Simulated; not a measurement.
# The antisite Al_P in AlPO4 (P3_121) at charge 0

Aim: the structure, spin and electronic states of Al_P in AlPO4 (P3_121) with charge 0. The model is a cell of 72 host atoms with 1 P taken out and 1 Al put in.

Program: an electronic-structure code. Level of theory: plane-wave PAW DFT, PBEsol; relaxation and single points of a defect supercell. Results are calculated unless marked as measured.

**1. The starting structure**

The cell holds 72 atoms: 13 Al, 11 P and 48 O. Its edges and angles: a = 9.958 Å, b = 9.958 Å, c = 11.022 Å, α = 90.0°, β = 90.0°, γ = 120.0°. It derives from AlPO4 (space group P3_121). Nearest the centre at fractional (0.266, 0.266, 0.500): Al6 at 0.00 Å, O10 at 1.54 Å, O8 at 1.54 Å, O13 at 1.54 Å, O18 at 1.54 Å, Al1 at 3.11 Å, Al2 at 3.11 Å, Al38 at 3.11 Å.

Screening for the image-charge correction: ε∞ = (2.41, 2.41, 2.45), ε0 = 4.71, from a response run on this crystal (DFPT, PBEsol) at that run's own cell.

The cell's shortest repeat is 10.0 Å.

**2. Relaxing the atoms, PBEsol**

Each atom starts 0.05 Å or so off its site in a random direction: a symmetric start keeps its symmetry, and would miss off-centre moves and Jahn–Teller distortions. Forces are taken at one point at (¼, ¼, ¼).

A first try with fixed occupations did not converge (60 cycles in all, 36 s). This run has a Fermi–Dirac width of 0.01 eV.

q0.relax_smeared/input.yaml reads:

```yaml
crystal:
  lattice:
    - [9.957685, 6.0e-08, 0.0]
    - [-4.97884255, 8.62360814, 0.0]
    - [0.0, 0.0, 11.02217119]
  atoms:
    - { symbol: Al, position: [0.23358586, 0.0, 0.33333333] }
    - { symbol: Al, position: [0.0, 0.23358586, 0.66666667] }
    - { symbol: Al, position: [0.26641414, 0.26641414, 0.0] }
    - { symbol: P, position: [0.23366027, 0.0, 0.83333333] }
    - { symbol: P, position: [0.0, 0.23366027, 0.16666667] }
    - { symbol: Al, position: [0.26633973, 0.26633973, 0.5] }
    - { symbol: O, position: [0.12864731, 0.20722959, 0.11620082] }
    - { symbol: O, position: [0.29277041, 0.42141772, 0.44953416] }
    - { symbol: O, position: [0.07858228, 0.37135269, 0.78286749] }
    - { symbol: O, position: [0.42141772, 0.29277041, 0.55046584] }
    - { symbol: O, position: [0.37135269, 0.07858228, 0.21713251] }
    - { symbol: O, position: [0.20722959, 0.12864731, 0.88379918] }
    - { symbol: O, position: [0.20768201, 0.14553231, 0.3975139] }
    - { symbol: O, position: [0.35446769, 0.0621497, 0.73084723] }
    - { symbol: O, position: [0.4378503, 0.29231799, 0.06418056] }
    - { symbol: O, position: [0.0621497, 0.35446769, 0.26915277] }
    - { symbol: O, position: [0.29231799, 0.4378503, 0.93581944] }
    - { symbol: O, position: [0.14553231, 0.20768201, 0.6024861] }
    - { symbol: Al, position: [0.23358586, 0.5, 0.33333333] }
    - { symbol: Al, position: [0.0, 0.73358586, 0.66666667] }
    - { symbol: Al, position: [0.26641414, 0.76641414, 0.0] }
    - { symbol: P, position: [0.23366027, 0.5, 0.83333333] }
    - { symbol: P, position: [0.0, 0.73366027, 0.16666667] }
    - { symbol: P, position: [0.26633973, 0.76633973, 0.5] }
    - { symbol: O, position: [0.12864731, 0.70722959, 0.11620082] }
    - { symbol: O, position: [0.29277041, 0.92141772, 0.44953416] }
    - { symbol: O, position: [0.07858228, 0.87135269, 0.78286749] }
    - { symbol: O, position: [0.42141772, 0.79277041, 0.55046584] }
    - { symbol: O, position: [0.37135269, 0.57858228, 0.21713251] }
    - { symbol: O, position: [0.20722959, 0.62864731, 0.88379918] }
    - { symbol: O, position: [0.20768201, 0.64553231, 0.3975139] }
    - { symbol: O, position: [0.35446769, 0.5621497, 0.73084723] }
    - { symbol: O, position: [0.4378503, 0.79231799, 0.06418056] }
    - { symbol: O, position: [0.0621497, 0.85446769, 0.26915277] }
    - { symbol: O, position: [0.29231799, 0.9378503, 0.93581944] }
    - { symbol: O, position: [0.14553231, 0.70768201, 0.6024861] }
    - { symbol: Al, position: [0.73358586, 0.0, 0.33333333] }
    - { symbol: Al, position: [0.5, 0.23358586, 0.66666667] }
    - { symbol: Al, position: [0.76641414, 0.26641414, 0.0] }
    - { symbol: P, position: [0.73366027, 0.0, 0.83333333] }
    - { symbol: P, position: [0.5, 0.23366027, 0.16666667] }
    - { symbol: P, position: [0.76633973, 0.26633973, 0.5] }
    - { symbol: O, position: [0.62864731, 0.20722959, 0.11620082] }
    - { symbol: O, position: [0.79277041, 0.42141772, 0.44953416] }
    - { symbol: O, position: [0.57858228, 0.37135269, 0.78286749] }
    - { symbol: O, position: [0.92141772, 0.29277041, 0.55046584] }
    - { symbol: O, position: [0.87135269, 0.07858228, 0.21713251] }
    - { symbol: O, position: [0.70722959, 0.12864731, 0.88379918] }
    - { symbol: O, position: [0.70768201, 0.14553231, 0.3975139] }
    - { symbol: O, position: [0.85446769, 0.0621497, 0.73084723] }
    - { symbol: O, position: [0.9378503, 0.29231799, 0.06418056] }
    - { symbol: O, position: [0.5621497, 0.35446769, 0.26915277] }
    - { symbol: O, position: [0.79231799, 0.4378503, 0.93581944] }
    - { symbol: O, position: [0.64553231, 0.20768201, 0.6024861] }
    - { symbol: Al, position: [0.73358586, 0.5, 0.33333333] }
    - { symbol: Al, position: [0.5, 0.73358586, 0.66666667] }
    - { symbol: Al, position: [0.76641414, 0.76641414, 0.0] }
    - { symbol: P, position: [0.73366027, 0.5, 0.83333333] }
    - { symbol: P, position: [0.5, 0.73366027, 0.16666667] }
    - { symbol: P, position: [0.76633973, 0.76633973, 0.5] }
    - { symbol: O, position: [0.62864731, 0.70722959, 0.11620082] }
    - { symbol: O, position: [0.79277041, 0.92141772, 0.44953416] }
    - { symbol: O, position: [0.57858228, 0.87135269, 0.78286749] }
    - { symbol: O, position: [0.92141772, 0.79277041, 0.55046584] }
    - { symbol: O, position: [0.87135269, 0.57858228, 0.21713251] }
    - { symbol: O, position: [0.70722959, 0.62864731, 0.88379918] }
    - { symbol: O, position: [0.70768201, 0.64553231, 0.3975139] }
    - { symbol: O, position: [0.85446769, 0.5621497, 0.73084723] }
    - { symbol: O, position: [0.9378503, 0.79231799, 0.06418056] }
    - { symbol: O, position: [0.5621497, 0.85446769, 0.26915277] }
    - { symbol: O, position: [0.79231799, 0.9378503, 0.93581944] }
    - { symbol: O, position: [0.64553231, 0.70768201, 0.6024861] }
  host:
    repeats: [2, 2, 1]
    atoms:
      - { symbol: Al, position: [0.46717172, 0.0, 0.33333333] }
      - { symbol: Al, position: [0.0, 0.46717172, 0.66666667] }
      # ... 16 more atoms of the perfect host
basis:
  ecutwfc: 420
  xc_grid: 2
hamiltonian:
  xc: pbesol
kpoints:
  mp_grid: { grid: [1, 1, 1], shift: [0.25, 0.25, 0.25] }
scf:
  occupations: { method: fermi_dirac, width: 0.01 }
  max_iter: 60
output:
  forces: true
  charged_corrections:
    epsilon: [2.41, 2.41, 2.45]
    static_epsilon: 4.71
    defect_position: [0.26634, 0.26634, 0.5]
relax:
  f_tol: 0.02
  max_steps: 80
  random_displacement: { amplitude: 0.05, seed: 2736 }
checkpoint:
  write: "../q0.relax_smeared.run"
  compress: false
  write_wavefunctions: true
  write_every: 100000
```

Launch:

```
$ dft run input.yaml --threads 4 --pin off --max-ram 7536MiB --backend cpu --events-out ev --progress --plain --runs-dir out
```

Numbers of over 12 decimals in the logs are rounded to 6 here.

The log of the run:

```text
[... repeated set-up lines and file paths are left out, and long positions are rounded to six places ...]
Engine: dft, aarch64-unknown-linux-gnu
Pseudopotentials: kind: paw
Pseudopotential: Al, paw, valence charge 3, recommended cutoff 420 eV (normal), Al.paw
Pseudopotential: P, paw, valence charge 5, recommended cutoff 420 eV (normal), P.paw
Pseudopotential: O, paw, valence charge 6, recommended cutoff 420 eV (normal), O.paw
Functional definition: PBEsol
  exchange = pbesol_x
  correlation = pbesol_c
Crystal: 72 atoms, lattice volume = 946.487 Å³
Basis set: ecut = 420 eV, 18493 PW (Γ), exchange–correlation on 144×144×150 points (8 copies of the dense FFT grid, shifted against one another)
Bands: 263, of which v1, the nominal top of the filled ones, is band 191 counted from 1 (190 counted from 0)
Symmetry: 1 space group operations
k-points: 1
Non-local potential: Al, projectors of the file, l = 0: 2, l = 1: 2, l = 2: 1
Non-local potential: P, projectors of the file, l = 0: 2, l = 1: 2, l = 2: 2
Non-local potential: O, projectors of the file, l = 0: 2, l = 1: 2, l = 2: 1
PAW form: soft (Blöchl's): semilocal exchange-correlation on the pseudo side does not see the compensation charge
PAW frozen core: Al, regenerated for the run's functional, and the local potential with it (the file was generated under x = pbe(κ = 0.804, μ = 0.219515), c = pbe(β = 0.066725))
PAW frozen core: P, regenerated for the run's functional, and the local potential with it (the file was generated under x = pbe(κ = 0.804, μ = 0.219515), c = pbe(β = 0.066725))
PAW frozen core: O, regenerated for the run's functional, and the local potential with it (the file was generated under x = pbe(κ = 0.804, μ = 0.219515), c = pbe(β = 0.066725))
PAW one-centre angular grid: Al, 110 points (default); XC on 64 Gauss nodes
PAW one-centre angular grid: P, 110 points (default); XC on 64 Gauss nodes
PAW one-centre angular grid: O, 110 points (default); XC on 64 Gauss nodes
Initial density: superposition of atomic densities (neutral atoms: chi_scale 0, normalization atom), corrected by the library's trained network
Initial wavefunctions: pseudopotential atomic-orbital guess
Functional: x = pbesol(κ = 0.804, μ = 0.123457), c = pbesol(β = 0.046)
SCF iter   1: F=—  HF=-41941.936349 eV  |F-HF|=—  |Δ(HF+E_count)|=         —  Δρ=2.09e-2  dr2=5.63e0  ethr=1.77e-3  ⟨swp⟩=7.0  Hψ=1384  notcnv=0  defer=50
preconditioner: auto → LDOS  [insulator: Δε(μ)=0.063 eV  Ē_g=16.385 eV  σ=0.010 eV  W_gap=0.92  n_scr=212 (ndim 8)  ℏωp=23.6 eV  f_vac=0.131  D(μ)=16.00/eV (n_scr^D=84)  ε∞_Penn≈3.1  β→1.0]
SCF iter   2: F=—  HF=-41941.475846 eV  |F-HF|=—  |Δ(HF+E_count)|=   4.61e-1  Δρ=3.11e-2  dr2=5.37e0  ethr=1.47e-3  ⟨swp⟩=3.0  Hψ=461  notcnv=0  defer=65
SCF iter   3: F=—  HF=-41940.590829 eV  |F-HF|=—  |Δ(HF+E_count)|=   8.85e-1  Δρ=1.71e-2  dr2=2.86e0  ethr=1.41e-3  ⟨swp⟩=2.0  Hψ=456  notcnv=0  defer=65
SCF iter   4: F=—  HF=-41940.571751 eV  |F-HF|=—  |Δ(HF+E_count)|=   1.91e-2  Δρ=1.79e-2  dr2=3.33e0  ethr=7.49e-4  ⟨swp⟩=3.0  Hψ=356  notcnv=0  defer=65
SCF iter   5: F=—  HF=-41940.471604 eV  |F-HF|=—  |Δ(HF+E_count)|=   1.00e-1  Δρ=1.87e-2  dr2=3.41e0  ethr=7.49e-4  ⟨swp⟩=1.0  Hψ=303  notcnv=0  defer=65
SCF iter   6: F=—  HF=-41940.386146 eV  |F-HF|=—  |Δ(HF+E_count)|=   8.55e-2  Δρ=1.13e-2  dr2=1.01e0  ethr=7.49e-4  ⟨swp⟩=1.0  Hψ=198  notcnv=0  defer=65
SCF iter   7: F=—  HF=-41940.350113 eV  |F-HF|=—  |Δ(HF+E_count)|=   3.60e-2  Δρ=6.29e-3  dr2=3.71e-1  ethr=2.64e-4  ⟨swp⟩=1.0  Hψ=198  notcnv=0  defer=65
SCF iter   8: F=—  HF=-41940.348408 eV  |F-HF|=—  |Δ(HF+E_count)|=   1.71e-3  Δρ=6.90e-3  dr2=3.80e-1  ethr=9.72e-5  ⟨swp⟩=2.0  Hψ=305  notcnv=0  defer=65
SCF iter   9: F=—  HF=-41940.337534 eV  |F-HF|=—  |Δ(HF+E_count)|=   1.09e-2  Δρ=4.62e-3  dr2=1.49e-1  ethr=9.72e-5  ⟨swp⟩=3.0  Hψ=205  notcnv=0  defer=65
SCF iter  10: F=—  HF=-41940.331583 eV  |F-HF|=—  |Δ(HF+E_count)|=   5.95e-3  Δρ=3.26e-3  dr2=6.93e-2  ethr=3.89e-5  ⟨swp⟩=3.0  Hψ=206  notcnv=0  defer=65
SCF iter  11: F=—  HF=-41940.329253 eV  |F-HF|=—  |Δ(HF+E_count)|=   2.33e-3  Δρ=2.08e-3  dr2=3.89e-2  ethr=1.81e-5  ⟨swp⟩=3.0  Hψ=202  notcnv=0  defer=65
SCF iter  12: F=—  HF=-41940.328662 eV  |F-HF|=—  |Δ(HF+E_count)|=   5.91e-4  Δρ=1.35e-3  dr2=1.78e-2  ethr=1.02e-5  ⟨swp⟩=2.0  Hψ=204  notcnv=0  defer=65
SCF iter  13: F=—  HF=-41940.328082 eV  |F-HF|=—  |Δ(HF+E_count)|=   5.79e-4  Δρ=5.18e-4  dr2=3.03e-3  ethr=4.66e-6  ⟨swp⟩=2.0  Hψ=304  notcnv=0  defer=65
SCF iter  14: F=—  HF=-41940.327095 eV  |F-HF|=—  |Δ(HF+E_count)|=   9.87e-4  Δρ=1.51e-3  dr2=2.34e-2  ethr=7.94e-7  ⟨swp⟩=2.0  Hψ=298  notcnv=0  defer=65
SCF iter  15: F=—  HF=-41940.326961 eV  |F-HF|=—  |Δ(HF+E_count)|=   1.34e-4  Δρ=1.20e-3  dr2=1.20e-2  ethr=7.94e-7  ⟨swp⟩=1.0  Hψ=198  notcnv=0  defer=65
SCF iter  16: F=—  HF=-41940.326791 eV  |F-HF|=—  |Δ(HF+E_count)|=   1.71e-4  Δρ=4.52e-4  dr2=1.87e-3  ethr=7.94e-7  ⟨swp⟩=1.0  Hψ=198  notcnv=0  defer=65
SCF iter  17: F=—  HF=-41940.326812 eV  |F-HF|=—  |Δ(HF+E_count)|=   2.11e-5  Δρ=5.38e-4  dr2=2.18e-3  ethr=4.90e-7  ⟨swp⟩=1.0  Hψ=198  notcnv=0  defer=65
SCF iter  18: F=—  HF=-41940.326784 eV  |F-HF|=—  |Δ(HF+E_count)|=   2.74e-5  Δρ=1.67e-4  dr2=1.89e-4  ethr=4.90e-7  ⟨swp⟩=1.0  Hψ=198  notcnv=0  defer=65
SCF iter  19: F=—  HF=-41940.326794 eV  |F-HF|=—  |Δ(HF+E_count)|=   9.64e-6  Δρ=6.25e-5  dr2=4.68e-5  ethr=4.96e-8  ⟨swp⟩=1.0  Hψ=198  notcnv=0  defer=65
SCF iter  20: F=—  HF=-41940.326795 eV  |F-HF|=—  |Δ(HF+E_count)|=   1.02e-6  Δρ=5.55e-5  dr2=2.29e-5  ethr=1.23e-8  ⟨swp⟩=1.0  Hψ=198  notcnv=0  defer=65
SCF iter  21: F=—  HF=-41940.326795 eV  |F-HF|=—  |Δ(HF+E_count)|=   4.94e-7  Δρ=4.51e-5  dr2=1.85e-5  ethr=5.99e-9  ⟨swp⟩=1.0  Hψ=198  notcnv=0  defer=65
SCF iter  22: F=-41940.326795 eV  HF=-41940.326795 eV  |F-HF|=1.71e-7  |Δ(HF+E_count)|=   1.05e-7  Δρ=9.36e-6  dr2=7.98e-7  ethr=2.62e-9  ⟨swp⟩=2.0  Hψ=657  notcnv=0
SCF 1 converged in 22 iterations: F = -41940.326795 eV  dr2 = 7.98e-7
  greatest PAW one-centre occupation: 0.875 electrons in one spin orbital (limit 2), on the O atom at site 17 (counted from 0), in its partial waves of l = 0
relax step   1: F+E_penalty+E_count = -41940.32679519 eV  Δ(F+E_penalty+E_count) = +0.000e0 eV  max|allowed force component| = 8.996e0 eV/Å  Δτ_max = 0.0000 Å  (22 SCF iters, dr2 threshold 1.00e-5 eV, accepted)
[... the SCF cycles and remarks between the steps are left out from here to the last step ...]
relax step   2: F+E_penalty+E_count = -41943.22054953 eV  Δ(F+E_penalty+E_count) = -2.894e0 eV  max|allowed force component| = 4.496e0 eV/Å  Δτ_max = 0.0983 Å  (16 SCF iters, dr2 threshold 1.00e-4 eV, accepted)
relax step   3: F+E_penalty+E_count = -41945.08255406 eV  Δ(F+E_penalty+E_count) = -1.862e0 eV  max|allowed force component| = 2.760e-1 eV/Å  Δτ_max = 0.1913 Å  (18 SCF iters, dr2 threshold 1.00e-4 eV, accepted)
relax step   4: F+E_penalty+E_count = -41945.12818055 eV  Δ(F+E_penalty+E_count) = -4.563e-2 eV  max|allowed force component| = 5.649e-2 eV/Å  Δτ_max = 0.1115 Å  (17 SCF iters, dr2 threshold 4.76e-6 eV, accepted)
relax step   5: F+E_penalty+E_count = -41945.13168357 eV  Δ(F+E_penalty+E_count) = -3.503e-3 eV  max|allowed force component| = 2.977e-2 eV/Å  Δτ_max = 0.0243 Å  (21 SCF iters, accepted)
SCF iter   1: F=—  HF=-41945.133820 eV  |F-HF|=—  |Δ(HF+E_count)|=         —  Δρ=1.20e-3  dr2=1.35e-2  ethr=3.28e-6  ⟨swp⟩=5.0  Hψ=632  notcnv=0  defer=65
SCF iter   2: F=—  HF=-41945.134525 eV  |F-HF|=—  |Δ(HF+E_count)|=   7.05e-4  Δρ=2.58e-3  dr2=3.03e-2  ethr=3.28e-6  ⟨swp⟩=3.0  Hψ=457  notcnv=0  defer=65  recentre
SCF iter   3: F=—  HF=-41945.133638 eV  |F-HF|=—  |Δ(HF+E_count)|=   8.87e-4  Δρ=1.19e-3  dr2=1.20e-2  ethr=3.28e-6  ⟨swp⟩=2.0  Hψ=352  notcnv=0  defer=65
SCF iter   4: F=—  HF=-41945.133403 eV  |F-HF|=—  |Δ(HF+E_count)|=   2.36e-4  Δρ=4.33e-4  dr2=2.40e-3  ethr=3.15e-6  ⟨swp⟩=1.0  Hψ=198  notcnv=0  defer=65
SCF iter   5: F=—  HF=-41945.133394 eV  |F-HF|=—  |Δ(HF+E_count)|=   8.26e-6  Δρ=3.27e-4  dr2=1.47e-3  ethr=6.27e-7  ⟨swp⟩=1.0  Hψ=198  notcnv=0  defer=65
SCF iter   6: F=—  HF=-41945.133388 eV  |F-HF|=—  |Δ(HF+E_count)|=   5.95e-6  Δρ=1.78e-4  dr2=3.80e-4  ethr=3.85e-7  ⟨swp⟩=2.0  Hψ=204  notcnv=0  defer=65
SCF iter   7: F=—  HF=-41945.133397 eV  |F-HF|=—  |Δ(HF+E_count)|=   8.54e-6  Δρ=9.29e-5  dr2=1.01e-4  ethr=9.94e-8  ⟨swp⟩=1.0  Hψ=198  notcnv=0  defer=65
SCF iter   8: F=—  HF=-41945.133397 eV  |F-HF|=—  |Δ(HF+E_count)|=   3.71e-7  Δρ=3.78e-5  dr2=1.93e-5  ethr=2.64e-8  ⟨swp⟩=1.0  Hψ=198  notcnv=0  defer=65
SCF iter   9: F=—  HF=-41945.132099 eV  |F-HF|=—  |Δ(HF+E_count)|=   1.30e-3  Δρ=4.08e-5  dr2=1.73e-5  ethr=5.06e-9  ⟨swp⟩=2.0  Hψ=295  notcnv=0  defer=65
SCF iter  10: F=—  HF=-41945.132098 eV  |F-HF|=—  |Δ(HF+E_count)|=   6.43e-7  Δρ=2.60e-5  dr2=8.98e-6  ethr=4.52e-9  ⟨swp⟩=1.0  Hψ=198  notcnv=0  defer=65
SCF iter  11: F=—  HF=-41945.132097 eV  |F-HF|=—  |Δ(HF+E_count)|=   7.17e-7  Δρ=1.51e-5  dr2=2.90e-6  ethr=2.35e-9  ⟨swp⟩=2.0  Hψ=199  notcnv=0  defer=65
SCF iter  12: F=—  HF=-41945.132097 eV  |F-HF|=—  |Δ(HF+E_count)|=   1.97e-7  Δρ=1.08e-5  dr2=1.23e-6  ethr=7.60e-10  ⟨swp⟩=2.0  Hψ=298  notcnv=0  defer=65
SCF iter  13: F=—  HF=-41945.132097 eV  |F-HF|=—  |Δ(HF+E_count)|=   3.85e-8  Δρ=7.90e-6  dr2=7.03e-7  ethr=3.22e-10  ⟨swp⟩=1.0  Hψ=198  notcnv=0  defer=65
SCF iter  14: F=—  HF=-41945.132097 eV  |F-HF|=—  |Δ(HF+E_count)|=   4.02e-9  Δρ=1.11e-5  dr2=1.10e-6  ethr=1.84e-10  ⟨swp⟩=1.0  Hψ=198  notcnv=0  defer=65
SCF iter  15: F=—  HF=-41945.132097 eV  |F-HF|=—  |Δ(HF+E_count)|=   1.49e-8  Δρ=6.25e-6  dr2=4.18e-7  ethr=1.84e-10  ⟨swp⟩=1.0  Hψ=198  notcnv=0  defer=65
SCF iter  16: F=—  HF=-41945.132097 eV  |F-HF|=—  |Δ(HF+E_count)|=   9.24e-9  Δρ=3.79e-6  dr2=1.73e-7  ethr=1.10e-10  ⟨swp⟩=1.0  Hψ=198  notcnv=0  defer=65
SCF iter  17: F=-41945.132097 eV  HF=-41945.132097 eV  |F-HF|=7.34e-8  |Δ(HF+E_count)|=   9.14e-9  Δρ=2.60e-6  dr2=8.48e-8  ethr=2.62e-11  ⟨swp⟩=4.0  Hψ=645  notcnv=0
SCF 6 converged in 17 iterations: F = -41945.132097 eV  dr2 = 8.48e-8
relax step   6: F+E_penalty+E_count = -41945.13209735 eV  Δ(F+E_penalty+E_count) = -4.138e-4 eV  max|allowed force component| = 1.473e-2 eV/Å  Δτ_max = 0.0048 Å  (17 SCF iters, accepted)
NSCF: frozen V_eff on 1 k-points
the band table was solved once a step of the walk had ended and its energy, with any forces and stress, was formed, with the checks that follow a solve (1289 applications of the Hamiltonian). They found nothing against the state; [...]
SCF converged after 17 iterations
Free energy (F): -41945.132097 eV
Harris-Foulkes:  -41945.132097 eV  (|F-HF|=7.34e-8)
Internal energy: -41945.111512 eV  (E = F + TS)
E sigma→0 (E₀):  -41945.121804 eV
Entropy (-TS):   -0.020586 eV (-0.286 meV/atom)
Fermi energy:    2.105016 eV
--- Per-component energies (eV) ---
  E_band       = -1861.533353
  E_kinetic    = 9709.344123
  E_local      = -24648.136934  (includes V_loc(G=0)·N_el)
  E_nonlocal   = 2793.368165
  E_hartree    = 8871.604698
  E_xc         = -4706.851308
  E_vxc        = -5566.428751  (∫ρ·V_xc dr)
  E_paw        = -19360.492771  (= ΣΔE_a)
  E_vpaw       = -1893.012369  (= ΣTr[D̂ρ^β])
  E_aug_tail   = 0.121039  (compensation charges beyond the density's cutoff)
  E_ewald      = -14606.518207
  E_core_change = 2.449684  (= ΣΔE_core)
  E_smearing   = -0.020586  (= −TS)
  E_closure    = -0.000000  (closes the sum)
  Σ components = -41945.132097   (vs F -41945.132097, Δ=0.00e0)
--- Forces (eV/Å), atoms counted from 1 ---
  atom   1  Al     0.00370772    -0.00475865     0.00159201
  atom   2  Al    -0.00229971     0.00445858     0.00158322
  [... 3 atoms left out ...]
  atom   6  Al     0.01224343     0.01473235    -0.00122650
  [... 1 atom left out ...]
  atom   8  O      0.00131198    -0.01178491     0.00394769
  [... 1 atom left out ...]
  atom  10  O     -0.01155373    -0.00349753    -0.00247609
  [... 2 atoms left out ...]
  atom  13  O     -0.00286702     0.00010419    -0.00089185
  [... 4 atoms left out ...]
  atom  18  O     -0.00270941    -0.00027509     0.00094657
  atom  19  Al     0.00287734     0.00269959     0.00124626
  [... 18 atoms left out ...]
  atom  38  Al     0.00103665     0.00237432    -0.00362555
  [... 7 atoms left out ...]
  atom  46  O      0.00362343     0.00232450    -0.00011253
  [... 26 atoms left out ...]
  max |Σ_I F_I| component: 3.50e-5 eV/Å
--- Band table (eV) ---
  k-point 0: bands = ["-18.1996", "-18.1505", "-18.1304", "-18.1000", [... 255 left out ...] "13.4052", "13.4467", "13.5056", "13.5424"]
--- Relaxed structure (6 steps of the walk, 6 accepted, 0 SCFs on fresh bases) ---
  F+E_penalty+E_count = -41945.13209735 eV   max|allowed force component| = 1.473e-2 eV/Å
  atoms:
    - { symbol: Al, position: [0.226868, -0.001887, 0.330213] }
    - { symbol: Al, position: [-0.001729, 0.227008, 0.669964] }
    [... 3 atoms left out ...]
    - { symbol: Al, position: [0.280438, 0.280293, 0.500287] }
    [... 1 atom left out ...]
    - { symbol: O, position: [0.303379, 0.455280, 0.450328] }
    [... 1 atom left out ...]
    - { symbol: O, position: [0.455701, 0.303050, 0.549440] }
    [... 2 atoms left out ...]
    - { symbol: O, position: [0.198109, 0.144644, 0.384426] }
    [... 4 atoms left out ...]
    - { symbol: O, position: [0.145405, 0.198520, 0.616633] }
    - { symbol: Al, position: [0.231074, 0.511356, 0.330978] }
    [... 18 atoms left out ...]
    - { symbol: Al, position: [0.511946, 0.230850, 0.668764] }
    [... 7 atoms left out ...]
    - { symbol: O, position: [0.929803, 0.291024, 0.548563] }
    [... 26 atoms left out ...]
```

The job ended after 1.9 min (4 threads of Arm Neoverse V1, shared host; peak memory 1.6 GiB).

Step by step:

```
step  energy less that of the first step (eV)  largest force component (eV/Å)
   1                                   0.0000                          8.9957
   2                                  -2.8938                          4.4961
   3                                  -4.7558                          0.2760
   4                                  -4.8014                          0.0565
   5                                  -4.8049                          0.0298
   6                                  -4.8053                          0.0147
```

The atoms that moved most (Å, from the sites as typed, ahead of the random displacement, the mean shift of all atoms taken out):

```csv
atom,dx,dy,dz,length
O10,0.289,0.091,-0.011,0.303
O8,-0.064,0.294,0.009,0.301
O18,0.043,-0.077,0.156,0.179
O54,0.152,-0.064,0.058,0.175
O31,-0.133,0.094,-0.058,0.173
O13,-0.092,-0.005,-0.144,0.171
O29,-0.107,0.063,-0.068,0.142
O45,0.107,-0.063,0.067,0.141
```

The largest force component ends at 0.0147 eV/Å, within the tolerance of 0.02 eV/Å. The energy fell by 4.81 eV, counted from the randomly displaced start.

Neighbours of Al6 at the end:

```csv
atom,distance (Å)
O8,1.730
O10,1.731
O13,1.738
O18,1.738
Al38,3.184
Al19,3.186
Al2,3.191
Al1,3.193
```

[end of part 1 of 2]

[Logs are printed without paths, hosts, clocks, repeated set-up lines and the standing remarks that a program may print on its own settings, such as how far it seeks lower states.]

[Hosts, paths, dates, database ids (printed as entryN), source tags and the programs' standing remarks are cut or masked in the printed files.]

[A defect's name tells the site on which it was built; relaxed atoms can leave that site.]

[For some hosts the program warned that the k-mesh of the response run may be too coarse for force constants and the static dielectric constant; such warnings are not shown here.]
